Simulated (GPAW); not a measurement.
Planning a run of GPAW 26.7.0 on MgS (Niningerite). The input:

```python
import json
import numpy as np
from gpaw.mpi import world
from gpaw.response.g0w0 import G0W0

gw = G0W0('full.gpw',
    filename='gw',
    kpts=[0, 5],
    bands=(6, 10),
    ecut=np.float64(160.0),
    integrate_gamma='WS',
    ppa=True,
    ecut_extrapolation=True)
gw.calculate()
res = {mode: {k: v for k, v in r.items() if k != 'sigma_eskwn'}
       for mode, r in gw.all_results.items()}

if world.rank == 0:
    with open('result.json', 'w') as f:
        json.dump(res, f, default=lambda x: x.tolist())
```

```sh
mpirun -n 4 gpaw python run.py
```

The stored states that it reads are on a 4×4×4 mesh. Symmetry: Fm-3m, No. 225, cubic system. Conventional cell: a = 5.203 Å, b = 5.203 Å, c = 5.203 Å, α = 90.00°, β = 90.00°, γ = 90.00°. Nearest to Mg lie 6 S at 2.60 Å. Nearest to S lie 6 Mg at 2.60 Å. Farther neighbours and most contacts between anions are not listed.

**Question.** Estimate wall time and host memory on 4 MPI ranks of Intel Xeon Platinum 8488C (Sapphire Rapids), shared host.

It took 57 s; on shared hardware allow 28 s to 1.9 min. Peak host memory was 1.1 GiB.

The screening grows as filled bands × empty bands × pairs of k points, times the square of the screening basis for the matrix.

[Paths, hosts, dates, memory and timing lines, banners, echoed tables and standing remarks are left out of the program output.]

[Logs are printed without paths, hosts, clocks, repeated set-up lines and the standing remarks that a program may print on its own settings, such as how far it seeks lower states.]

[Runs of the session that timed out or met a known fault of the program may be left out.]

[Hosts, paths, dates, database ids (printed as entryN), source tags and the programs' standing remarks are cut or masked in the printed files.]
